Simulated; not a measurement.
# Charge state +1 of Sb_S in ZnS (F-43m)

Aim: the structure, spin and electronic states of Sb_S in ZnS (F-43m) with charge +1. The model is a cell of 54 host atoms with 1 S taken out and 1 Sb put in.

Main program and level: unnamed code; plane-wave PAW DFT, r2SCAN; relaxation and single points of a defect supercell at fixed charge in a uniform background.

## Step 1: The structure

The cell holds 54 atoms: 27 Zn, 26 S and 1 Sb. Cell: a = 11.435 Å, b = 11.435 Å, c = 11.435 Å, α = 60.0°, β = 60.0°, γ = 60.0°. It derives from ZnS (space group F-43m). Nearest the centre at fractional (0.250, 0.583, 0.583): Sb10 at 0.00 Å, Zn35 at 2.33 Å, Zn17 at 2.33 Å, Zn29 at 2.33 Å, Zn33 at 2.33 Å, S16 at 3.81 Å, S12 at 3.81 Å, S52 at 3.81 Å. The cell carries charge +1.

Coordinates:

```xyz
54
Lattice="0.0000 8.0855 8.0855 8.0855 0.0000 8.0855 8.0855 8.0855 0.0000" Properties=species:S:1:pos:R:3 pbc="T T T"
Zn    0.0000    0.0000    0.0000
S     4.0427    4.0427    4.0427
Zn    2.6952    2.6952    0.0000
S     6.7379    6.7379    4.0427
Zn    5.3903    5.3903    0.0000
S     9.4331    9.4331    4.0427
Zn    2.6952    0.0000    2.6952
S     6.7379    4.0427    6.7379
Zn    5.3903    2.6952    2.6952
Sb    9.4331    6.7379    6.7379
Zn    8.0855    5.3903    2.6952
S    12.1282    9.4331    6.7379
Zn    5.3903    0.0000    5.3903
S     9.4331    4.0427    9.4331
Zn    8.0855    2.6952    5.3903
S    12.1282    6.7379    9.4331
Zn   10.7806    5.3903    5.3903
S    14.8234    9.4331    9.4331
Zn    0.0000    2.6952    2.6952
S     4.0427    6.7379    6.7379
Zn    2.6952    5.3903    2.6952
S     6.7379    9.4331    6.7379
Zn    5.3903    8.0855    2.6952
S     9.4331   12.1282    6.7379
Zn    2.6952    2.6952    5.3903
S     6.7379    6.7379    9.4331
Zn    5.3903    5.3903    5.3903
S     9.4331    9.4331    9.4331
Zn    8.0855    8.0855    5.3903
S    12.1282   12.1282    9.4331
Zn    5.3903    2.6952    8.0855
S     9.4331    6.7379   12.1282
Zn    8.0855    5.3903    8.0855
S    12.1282    9.4331   12.1282
Zn   10.7806    8.0855    8.0855
S    14.8234   12.1282   12.1282
Zn    0.0000    5.3903    5.3903
S     4.0427    9.4331    9.4331
Zn    2.6952    8.0855    5.3903
S     6.7379   12.1282    9.4331
Zn    5.3903   10.7806    5.3903
S     9.4331   14.8234    9.4331
Zn    2.6952    5.3903    8.0855
S     6.7379    9.4331   12.1282
Zn    5.3903    8.0855    8.0855
S     9.4331   12.1282   12.1282
Zn    8.0855   10.7806    8.0855
S    12.1282   14.8234   12.1282
Zn    5.3903    5.3903   10.7806
S     9.4331    9.4331   14.8234
Zn    8.0855    8.0855   10.7806
S    12.1282   12.1282   14.8234
Zn   10.7806   10.7806   10.7806
S    14.8234   14.8234   14.8234
```

Screening for the image-charge correction: ε∞ = 6.09, ε0 = 9.21, computed on the host (DFPT, PBEsol, on the r2SCAN cell), and a cell off the functional's own equilibrium shifts the ionic part.

The cell's shortest repeat is 11.4 Å.

The total moment is held at 2 μB.

## Step 2: Relaxing the atoms, r2SCAN

Random displacements of about 0.05 Å break the site symmetry at the start, so that the relaxation can reach a distorted minimum if there is one. Forces are taken at one point at (¼, ¼, ¼). The cell holds 1 electron fewer than the neutral one, with a uniform background that keeps it neutral on the whole. The moment is locked at 2 μB to get this spin state; other moments, where tried, are runs of their own.

The input, qp1_M2.relax/input.yaml:

```yaml
crystal:
  lattice:
    - [0.0, 2.69516123, 2.69516123]
    - [2.69516123, 0.0, 2.69516123]
    - [2.69516123, 2.69516123, 0.0]
  atoms:
    - { symbol: Zn, position: [0.0, 0.0, 0.0] }
    - { symbol: S, position: [0.75, 0.75, 0.75] }
  supercell: [3, 3, 3]
  defects: [{ substitution: { at: 9, symbol: Sb } }]
total_charge: 1
basis:
  ecutwfc: 500
  xc_grid: 2
hamiltonian:
  xc: r2scan
  pseudopotentials: { kind: paw, paw: { folder: soft_1 } }
kpoints:
  mp_grid: { grid: [1, 1, 1], shift: [0.25, 0.25, 0.25] }
magnetization:
  spin_polarized: true
  initial_magnetization: 2
  spin_locking: { lock_magnetization: hard }
scf:
  occupations: { method: fixed }
  max_iter: 60
output:
  forces: true
  charged_corrections: { epsilon: 6.09, static_epsilon: 9.21 }
relax:
  f_tol: 0.02
  max_steps: 80
  random_displacement: { amplitude: 0.05, seed: 7910 }
checkpoint:
  write: "../qp1_M2.relax.run"
  compress: false
  write_wavefunctions: true
  write_every: 100000
```

The run is started by

```sh
$ dft run input.yaml --threads 4 --pin off --max-ram 15073MiB --backend cpu --events-out ev --progress --plain --runs-dir out
```

Numbers of over 12 decimals in the logs are rounded to 6 here.

Log:

```text
[... repeated set-up lines and file paths are left out, and long positions are rounded to six places ...]
Warning: This run holds its total moment fixed (magnetization.spin_locking.lock_magnetization: hard) and mixes its density by anderson or broyden (scf.mixing.algorithm, typed or taken by auto). [...]
Engine: dft, aarch64-unknown-linux-gnu
Pseudopotentials: kind: paw
Pseudopotential: Zn, paw, valence charge 12, recommended cutoff 500 eV (meta_gga), soft_1/Zn.paw
Pseudopotential: S, paw, valence charge 6, recommended cutoff 500 eV (meta_gga), soft_1/S.paw
Pseudopotential: Sb, paw, valence charge 15, recommended cutoff 500 eV (meta_gga), soft_1/Sb.paw
Functional definition: r2SCAN
  parameter k0 = 0.174
  parameter k1 = 0.065
  parameter a1 = 4.9479
  exchange = r2scan_x(k0 = k0, k1 = k1, a1 = a1)
  correlation = r2scan_c
Crystal: 54 atoms, lattice volume = 1057.178 Å³
Basis set: ecut = 500 eV, 26813 PW (Γ), exchange–correlation on 180×180×180 points (8 copies of the dense FFT grid, shifted against one another)
Bands: 302, of which v1, the nominal top of the filled ones, is band 247 counted from 1 (246 counted from 0)
Symmetry: 1 space group operations
k-points: 1
Non-local potential: Zn, projectors of the file, l = 0: 2, l = 1: 2, l = 2: 3, l = 3: 1
Non-local potential: S, projectors of the file, l = 0: 2, l = 1: 2, l = 2: 1
Non-local potential: Sb, projectors of the file, l = 0: 2, l = 1: 2, l = 2: 2, l = 3: 1
PAW form: soft (Blöchl's): semilocal exchange-correlation on the pseudo side does not see the compensation charge
PAW frozen core: Zn, regenerated for the run's functional (the file was generated under x = pbe(κ = 0.804, μ = 0.219515), c = pbe(β = 0.066725))
PAW frozen core: S, regenerated for the run's functional (the file was generated under x = pbe(κ = 0.804, μ = 0.219515), c = pbe(β = 0.066725))
PAW frozen core: Sb, regenerated for the run's functional (the file was generated under x = pbe(κ = 0.804, μ = 0.219515), c = pbe(β = 0.066725))
PAW one-centre angular grid: Zn, 590 points (default); XC on 160 Gauss nodes
PAW one-centre angular grid: S, 302 points (default); XC on 160 Gauss nodes
PAW one-centre angular grid: Sb, 590 points (default); XC on 160 Gauss nodes
Initial density: superposition of atomic densities (chi_scale 0.1, normalization cell, long waves kept (reshape's long-wave potential 0.14 eV rms))
Starting moments: Σ|m| = 2 μB on 54 of 54 sites
Initial wavefunctions: pseudopotential atomic-orbital guess
Functional: x = r2scan, c = r2scan; τ floored in thin density (d = 2e-4 eV/Å³)
SCF iter   1: F=—  HF=-119898.042649 eV  |F-HF|=—  |Δ(HF+E_count)|=         —  Δρ=3.12e-2 (↑2.85e-2 ↓3.12e-2)  dr2=2.27e1  dr2_τ=9.73e-2  dr2_m=5.59e-2  M=2.000 μB ∫|m|=2.036 μB  β_m=1.20  ethr=3.10e-3  ⟨swp⟩=5.0  Hψ=2202  notcnv=0  defer=102
preconditioner: auto → Resta (q_TF=auto, 2.403 Å⁻¹)  ε∞=5.4  [insulator: Δε(μ)=0.326 eV  Ē_g=11.982 eV  n_scr=258 (ndim 8)  ℏωp=25.1 eV  f_vac=0.000  ε∞_Penn≈5.4]
spin=Collinear: Resta preconditioning applied to the charge; magnetization (m = ρ↑ − ρ↓) channel mixes plain (no charge-response kernel on spin).
SCF iter   2: F=—  HF=-119895.272242 eV  |F-HF|=—  |Δ(HF+E_count)|=    2.77e0  Δρ=1.69e-2 (↑1.69e-2 ↓1.63e-2)  dr2=7.95e0  dr2_τ=1.45e-2  dr2_m=1.19e-2  M=2.000 μB ∫|m|=2.256 μB  β_m=1.20  ethr=3.10e-3  ⟨swp⟩=3.0  Hψ=1129  notcnv=0  defer=104  κ⁻¹=1.0e0(r=1)
SCF iter   3: F=—  HF=-119894.950383 eV  |F-HF|=—  |Δ(HF+E_count)|=   3.22e-1  Δρ=6.45e-3 (↑6.21e-3 ↓6.45e-3)  dr2=1.58e0  dr2_τ=3.58e-3  dr2_m=7.06e-3  M=2.000 μB ∫|m|=2.288 μB  β_m=1.20  ethr=1.61e-3  ⟨swp⟩=3.0  Hψ=941  notcnv=0  defer=106  κ⁻¹=3.2e-2(r=2)
SCF iter   4: F=—  HF=-119894.889936 eV  |F-HF|=—  |Δ(HF+E_count)|=   6.04e-2  Δρ=2.73e-3 (↑2.39e-3 ↓2.73e-3)  dr2=2.46e-1  dr2_τ=1.02e-3  dr2_m=7.38e-3  M=2.000 μB ∫|m|=2.202 μB  β_m=1.20  ethr=3.20e-4  ⟨swp⟩=2.5  Hψ=1129  notcnv=0  defer=106  κ⁻¹=1.7e-2(r=3)
SCF iter   5: F=—  HF=-119894.990591 eV  |F-HF|=—  |Δ(HF+E_count)|=   1.01e-1  Δρ=1.73e-3 (↑1.73e-3 ↓1.67e-3)  dr2=7.05e-2  dr2_τ=3.27e-4  dr2_m=3.48e-4  M=2.000 μB ∫|m|=2.195 μB  β_m=1.20  ethr=4.98e-5  ⟨swp⟩=3.0  Hψ=941  notcnv=0  defer=106  κ⁻¹=4.3e-3(r=4)
SCF iter   6: F=—  HF=-119894.995211 eV  |F-HF|=—  |Δ(HF+E_count)|=   4.62e-3  Δρ=1.27e-3 (↑1.17e-3 ↓1.27e-3)  dr2=3.93e-2  dr2_τ=1.18e-4  dr2_m=9.32e-5  M=2.000 μB ∫|m|=2.207 μB  β_m=1.20  ethr=1.43e-5  ⟨swp⟩=2.0  Hψ=938  notcnv=0  defer=106  κ⁻¹=4.2e-4(r=5)
SCF iter   7: F=—  HF=-119894.993767 eV  |F-HF|=—  |Δ(HF+E_count)|=   1.44e-3  Δρ=2.63e-4 (↑2.63e-4 ↓2.62e-4)  dr2=1.91e-3  dr2_τ=2.00e-5  dr2_m=1.02e-4  M=2.000 μB ∫|m|=2.218 μB  β_m=1.20  ethr=7.95e-6  ⟨swp⟩=2.5  Hψ=940  notcnv=0  defer=106  κ⁻¹=1.3e-4(r=6)
SCF iter   8: F=—  HF=-119894.994963 eV  |F-HF|=—  |Δ(HF+E_count)|=   1.20e-3  Δρ=1.90e-4 (↑1.84e-4 ↓1.90e-4)  dr2=1.08e-3  dr2_τ=6.32e-6  dr2_m=5.54e-6  M=2.000 μB ∫|m|=2.217 μB  β_m=1.20  ethr=3.88e-7  ⟨swp⟩=2.0  Hψ=1034  notcnv=0  defer=106  κ⁻¹=1.7e-5(r=7)
SCF iter   9: F=—  HF=-119894.996467 eV  |F-HF|=—  |Δ(HF+E_count)|=   1.50e-3  Δρ=1.09e-4 (↑1.09e-4 ↓1.07e-4)  dr2=3.10e-4  dr2_τ=1.39e-6  dr2_m=2.66e-6  M=2.000 μB ∫|m|=2.215 μB  β_m=1.20  ethr=2.18e-7  ⟨swp⟩=2.0  Hψ=997  notcnv=0  defer=106  κ⁻¹=7.8e-6(r=8)
SCF iter  10: F=—  HF=-119894.996910 eV  |F-HF|=—  |Δ(HF+E_count)|=   4.43e-4  Δρ=8.38e-5 (↑7.81e-5 ↓8.38e-5)  dr2=1.88e-4  dr2_τ=4.72e-7  dr2_m=1.17e-6  M=2.000 μB ∫|m|=2.215 μB  β_m=1.20  ethr=6.28e-8  ⟨swp⟩=2.0  Hψ=932  notcnv=0  defer=106  κ⁻¹=3.5e-6(r=8)
SCF iter  11: F=—  HF=-119894.996834 eV  |F-HF|=—  |Δ(HF+E_count)|=   7.64e-5  Δρ=4.20e-5 (↑3.85e-5 ↓4.20e-5)  dr2=5.36e-5  dr2_τ=1.16e-7  dr2_m=2.35e-7  M=2.000 μB ∫|m|=2.216 μB  β_m=1.20  ethr=3.80e-8  ⟨swp⟩=2.0  Hψ=965  notcnv=0  defer=106  κ⁻¹=4.1e-6(r=8)
SCF iter  12: F=—  HF=-119894.996782 eV  |F-HF|=—  |Δ(HF+E_count)|=   5.19e-5  Δρ=1.29e-5 (↑1.28e-5 ↓1.29e-5)  dr2=4.96e-6  dr2_τ=2.06e-8  dr2_m=7.83e-8  M=2.000 μB ∫|m|=2.215 μB  β_m=1.20  ethr=2.02e-9  ⟨swp⟩=3.0  Hψ=2461  notcnv=0  κ⁻¹=1.2e-5(r=8)
SCF iter  13: F=-119894.996791 eV  HF=-119894.996787 eV  |F-HF|=3.88e-6  |Δ(HF+E_count)|=   4.94e-6  Δρ=9.57e-6 (↑8.75e-6 ↓9.57e-6)  dr2=1.40e-6  dr2_τ=5.76e-9  dr2_m=1.29e-8  M=2.000 μB ∫|m|=2.215 μB  ethr=1.00e-9  ⟨swp⟩=4.0  Hψ=2027  notcnv=0
SCF 1 converged in 13 iterations: F = -119894.996791 eV  dr2 = 1.40e-6
  greatest PAW one-centre occupation: 0.995 electrons in one spin orbital (limit 2), on the Sb atom at site 9 (counted from 0), in its partial waves of l = 2
[...]
SCF iter   4: F=—  HF=-119896.921016 eV  |F-HF|=—  |Δ(HF+E_count)|=   8.64e-5  Δρ=2.97e-5 (↑2.97e-5 ↓2.79e-5)  dr2=3.62e-5  dr2_τ=9.17e-8  dr2_m=4.16e-7  M=2.000 μB ∫|m|=2.212 μB  β_m=1.20  ethr=8.68e-8  ⟨swp⟩=2.0  Hψ=968  notcnv=0  defer=101  κ⁻¹=1.6e-3(r=3)
SCF iter   5: F=—  HF=-119896.921673 eV  |F-HF|=—  |Δ(HF+E_count)|=   6.57e-4  Δρ=1.70e-5 (↑1.70e-5 ↓1.53e-5)  dr2=1.54e-5  dr2_τ=2.32e-8  dr2_m=1.41e-7  M=2.000 μB ∫|m|=2.212 μB  β_m=1.20  ethr=7.33e-9  ⟨swp⟩=2.0  Hψ=940  notcnv=0  defer=96  κ⁻¹=1.0e-3(r=4)
SCF iter   6: F=—  HF=-119896.921674 eV  |F-HF|=—  |Δ(HF+E_count)|=   1.20e-6  Δρ=6.72e-6 (↑6.18e-6 ↓6.72e-6)  dr2=2.57e-6  dr2_τ=5.77e-9  dr2_m=5.22e-8  M=2.000 μB ∫|m|=2.212 μB  β_m=1.20  ethr=3.13e-9  ⟨swp⟩=3.0  Hψ=973  notcnv=0  defer=96  κ⁻¹=2.8e-4(r=5)
SCF iter   7: F=—  HF=-119896.921674 eV  |F-HF|=—  |Δ(HF+E_count)|=   2.94e-7  Δρ=3.48e-6 (↑3.48e-6 ↓2.91e-6)  dr2=6.04e-7  dr2_τ=1.45e-9  dr2_m=6.72e-9  M=2.000 μB ∫|m|=2.212 μB  β_m=1.20  ethr=5.21e-10  ⟨swp⟩=2.0  Hψ=1002  notcnv=0  defer=96  κ⁻¹=6.6e-5(r=6)
SCF iter   8: F=—  HF=-119896.921675 eV  |F-HF|=—  |Δ(HF+E_count)|=   2.12e-7  Δρ=1.63e-6 (↑1.63e-6 ↓1.60e-6)  dr2=1.10e-7  dr2_τ=4.11e-10  dr2_m=1.40e-9  M=2.000 μB ∫|m|=2.212 μB  β_m=1.20  ethr=1.22e-10  ⟨swp⟩=3.0  Hψ=1218  notcnv=0  defer=96  κ⁻¹=1.0e-5(r=7)
SCF iter   9: F=-119896.921675 eV  HF=-119896.921675 eV  |F-HF|=2.00e-8  |Δ(HF+E_count)|=   6.11e-8  Δρ=1.10e-6 (↑1.07e-6 ↓1.10e-6)  dr2=4.74e-8  dr2_τ=1.28e-10  dr2_m=1.12e-10  M=2.000 μB ∫|m|=2.212 μB  ethr=2.02e-11  ⟨swp⟩=4.0  Hψ=2032  notcnv=0
SCF 7 converged in 9 iterations: F = -119896.921675 eV  dr2 = 4.74e-8
relax step   7: F+E_penalty+E_count = -119896.92167473 eV  Δ(F+E_penalty+E_count) = -1.475e-3 eV  max|allowed force component| = 7.536e-3 eV/Å  Δτ_max = 0.0130 Å  (9 SCF iters, accepted)
NSCF: frozen V_eff on 1 k-points
the band table was solved once a step of the walk had ended and its energy, with any forces and stress, was formed, with the checks that follow a solve (2659 applications of the Hamiltonian). They found nothing against the state; [...]
iter 1 solved again at ethr=9.61e-12 eV; its pass at ethr=3.10e-3 eV (dr2=4.75e-8 eV) is discarded
SCF iter   1: F=—  HF=-119896.921675 eV  |F-HF|=—  |Δ(HF+E_count)|=         —  Δρ=1.10e-6 (↑1.07e-6 ↓1.10e-6)  dr2=4.73e-8  dr2_τ=1.28e-10  dr2_m=1.12e-10  M=2.000 μB ∫|m|=2.212 μB  β_m=1.20  ethr=9.61e-12  ⟨swp⟩=1.0  Hψ=1682  notcnv=0
SCF iter   2: F=-119896.921675 eV  HF=-119896.921675 eV  |F-HF|=1.23e-8  |Δ(HF+E_count)|=   1.24e-8  Δρ=8.42e-7 (↑8.42e-7 ↓8.25e-7)  dr2=2.96e-8  dr2_τ=7.43e-11  dr2_m=1.61e-11  M=2.000 μB ∫|m|=2.212 μB  ethr=9.58e-12  ⟨swp⟩=3.0  Hψ=1537  notcnv=0
SCF 8 converged in 2 iterations: F = -119896.921675 eV  dr2 = 2.96e-8
NSCF: frozen V_eff on 1 k-points
the band table was solved once a step of the walk had ended and its energy, with any forces and stress, was formed, with the checks that follow a solve (1839 applications of the Hamiltonian). They found nothing against the state; [...]
SCF converged after 2 iterations
Stability not checked: this state was not tested for a lower state beside it, because the mixer in use, unlike msr1, does not test its closes by its own steps (another_mixer; see scf.mixing.algorithm and scf.lower_state_search)
Magnetization: 2.0000 μB (248.0000 up, 246.0000 down)
Absolute magnetization: 2.2222 μB (∫|ρ↑−ρ↓|, with the PAW one-centre terms)
Spin contamination: 0.0081 ħ² per cell (⟨S²⟩ above its minimum at these occupations)
Per-site moments (μB) at R_I (Å): [(-2.484529696166586e-5, 0.957262), (0.00209995, 0.956011), (0.000344498, 0.952025), [... 51 left out ...]
Free energy (F): -119896.921675 eV
Harris-Foulkes:  -119896.921675 eV  (|F-HF|=1.23e-8)
Internal energy: -119896.921675 eV  (E = F + TS)
E sigma→0 (E₀):  -119896.921675 eV
Fermi energy:    6.107461 (↑ 6.012335, ↓ 6.107461) eV
--- Per-component energies (eV) ---
  E_band       = -171.996660
  E_kinetic    = 6862.337362
  E_local      = -62665.503525  (includes V_loc(G=0)·N_el)
  E_nonlocal   = 23588.102871
  E_hartree    = 24028.971278
  E_xc         = -4158.485631
  E_vxc        = -3792.089079  (∫ρ·V_xc dr)
  E_paw        = -72347.044467  (= ΣΔE_a)
  E_vpaw       = -12407.713280  (= ΣTr[D̂ρ^β])
  E_aug_tail   = 0.001934  (compensation charges beyond the density's cutoff)
  E_vtau       = 184.927356  (kinetic-family band-sum trace: ∫τ·v_τ [+ j·A + Jᵃ·Aᵃ] dr)
  E_ewald      = -35198.022963
  E_core_change = -7.278533  (= ΣΔE_core)
  E_smearing   = -0.000000  (= −TS)
  E_closure    = -0.000000  (closes the sum)
  E_deformation_potential = 12.125474  (in the stress; not in F)
  Σ components = -119896.921675   (vs F -119896.921675, Δ=0.00e0)
--- Forces (eV/Å), atoms counted from 1 ---
  atom   1  Zn     0.00476360     0.00259333     0.00219453
  atom   2  S     -0.00297806    -0.00215257    -0.00139615
  [... 7 atoms left out ...]
  atom  10  Sb    -0.00400877    -0.00445746    -0.00036488
  [... 1 atom left out ...]
  atom  12  S      0.00033951    -0.00145680     0.00021038
  [... 3 atoms left out ...]
  atom  16  S     -0.00116734     0.00270699    -0.00222193
  atom  17  Zn     0.00515651    -0.00006637     0.00178268
  [... 10 atoms left out ...]
  atom  28  S      0.00321069    -0.00101220    -0.00123091
  atom  29  Zn     0.00035473     0.00433309     0.00218583
  [... 3 atoms left out ...]
  atom  33  Zn     0.00208125    -0.00072916    -0.00752428
  [... 1 atom left out ...]
  atom  35  Zn    -0.00094482    -0.00035672     0.00035064
  [... 12 atoms left out ...]
  atom  48  S     -0.00100764    -0.00174799    -0.00162339
  [... 3 atoms left out ...]
  atom  52  S     -0.00180014     0.00009882    -0.00241500
  [... 2 atoms left out ...]
  max |Σ_I F_I| component: 1.18e-3 eV/Å
--- Charged-cell corrections in eV (Makov–Payne, q = +1.000 e, ε = 9.210) ---
  F (periodic)     = -119896.921675  (uncorrected; the corrections below are reported, never added to it)
  E_corr1          = +0.221642  (monopole, q²α_M/2εL)
  F Makov-Payne    = -119896.700033  (F + E_corr1; no measured alignment; for a localised charge, not one spread in a band: unchecked)
  no potential alignment in this run, which stands beside a crystal: run the host's input off dft write-host-input, and read the two finished runs by dft place-levels (neither reads a slab, a wire or a sheet, whose cell leaves a vacuum)
--- Band table (eV) ---
  k-point 0 ↑: bands = ["-22.6983", "-22.6981", "-22.4982", "-22.4979", [... 294 left out ...] "13.0263", "13.0997", "13.1006", "13.1499"]
  k-point 0 ↓: bands = ["-22.5321", "-22.5320", "-22.4027", "-22.4024", [... 294 left out ...] "13.0603", "13.1181", "13.1191", "13.1750"]
--- Relaxed structure (7 steps of the walk, 6 accepted, 0 SCFs on fresh bases) ---
  F+E_penalty+E_count = -119896.92167473 eV   max|allowed force component| = 7.536e-3 eV/Å
  atoms:
    - { symbol: Zn, position: [0.000687, -0.000481, -0.000158] }
    - { symbol: S, position: [0.249731, 0.249184, 0.249214] }
    [... 7 atoms left out ...]
    - { symbol: Sb, position: [0.251637, 0.584357, 0.584641] }
    [... 1 atom left out ...]
    - { symbol: S, position: [0.250920, 0.583689, 0.921529] }
    [... 3 atoms left out ...]
    - { symbol: S, position: [0.250841, 0.921454, 0.583843] }
    - { symbol: Zn, position: [-0.032278, 0.673896, 0.674313] }
    [... 10 atoms left out ...]
    - { symbol: S, position: [0.588661, 0.583603, 0.583816] }
    - { symbol: Zn, position: [0.341199, 0.300440, 0.674314] }
    [... 3 atoms left out ...]
    - { symbol: Zn, position: [0.341759, 0.674359, 0.300348] }
    [... 1 atom left out ...]
    - { symbol: Zn, position: [0.341237, 0.674044, 0.674063] }
    [... 12 atoms left out ...]
    - { symbol: S, position: [0.917084, 0.582650, 0.918916] }
    [... 3 atoms left out ...]
    - { symbol: S, position: [0.917056, 0.918565, 0.582949] }
    [... 2 atoms left out ...]
```

The job ended after 6.9 min (4 threads of Arm Neoverse V2, shared host; peak memory 5 GiB).

Step by step:

| step | energy less that of the first step (eV) | largest force component (eV/Å) |
| --- | --- | --- |
| 1 | 0.0000 | 2.3753 |
| 2 | -1.5609 | 0.8258 |
| 3 | -1.8187 | 0.6643 |
| 4 | -1.9159 | 0.0980 |
| 5 | -1.9234 | 0.0361 |
| 6 | -1.9221 | 0.0806 |
| 7 | -1.9249 | 0.0075 |

Relaxation step 6 was tried and not accepted.

The atoms that moved most (Å, from the sites as typed, ahead of the random displacement, the mean shift of all atoms taken out):

| atom | dx | dy | dz | length |
| --- | --- | --- | --- | --- |
| Zn33 | -0.202 | -0.201 | 0.130 | 0.313 |
| Zn29 | -0.202 | 0.123 | -0.202 | 0.311 |
| Zn17 | 0.123 | -0.201 | -0.203 | 0.311 |
| Zn35 | 0.122 | 0.122 | 0.124 | 0.212 |
| S46 | -0.036 | -0.047 | -0.049 | 0.077 |
| S4 | -0.047 | -0.035 | -0.049 | 0.077 |
| S8 | -0.045 | -0.045 | -0.034 | 0.072 |
| S16 | 0.045 | 0.009 | 0.045 | 0.065 |

The largest force component ends at 0.0075 eV/Å, within the tolerance of 0.02 eV/Å. The energy fell by 1.92 eV, counted from the randomly displaced start.

Neighbours of Sb10 at the end:

```csv
atom,distance (Å)
Zn35,2.509
Zn17,2.653
Zn29,2.653
Zn33,2.656
S6,3.823
S22,3.823
S52,3.824
S48,3.824
S14,3.825
S26,3.826
S12,3.844
S28,3.845
S16,3.845
```

(Part 1 of 2 ends here.)

[Logs are printed without paths, hosts, clocks, repeated set-up lines and the standing remarks that a program may print on its own settings, such as how far it seeks lower states.]

[Hosts, paths, dates, database ids (printed as entryN), source tags and the programs' standing remarks are cut or masked in the printed files.]

[A defect's name tells the site on which it was built; relaxed atoms can leave that site.]

[For some hosts the program warned that the k-mesh of the response run may be too coarse for force constants and the static dielectric constant; such warnings are not shown here.]
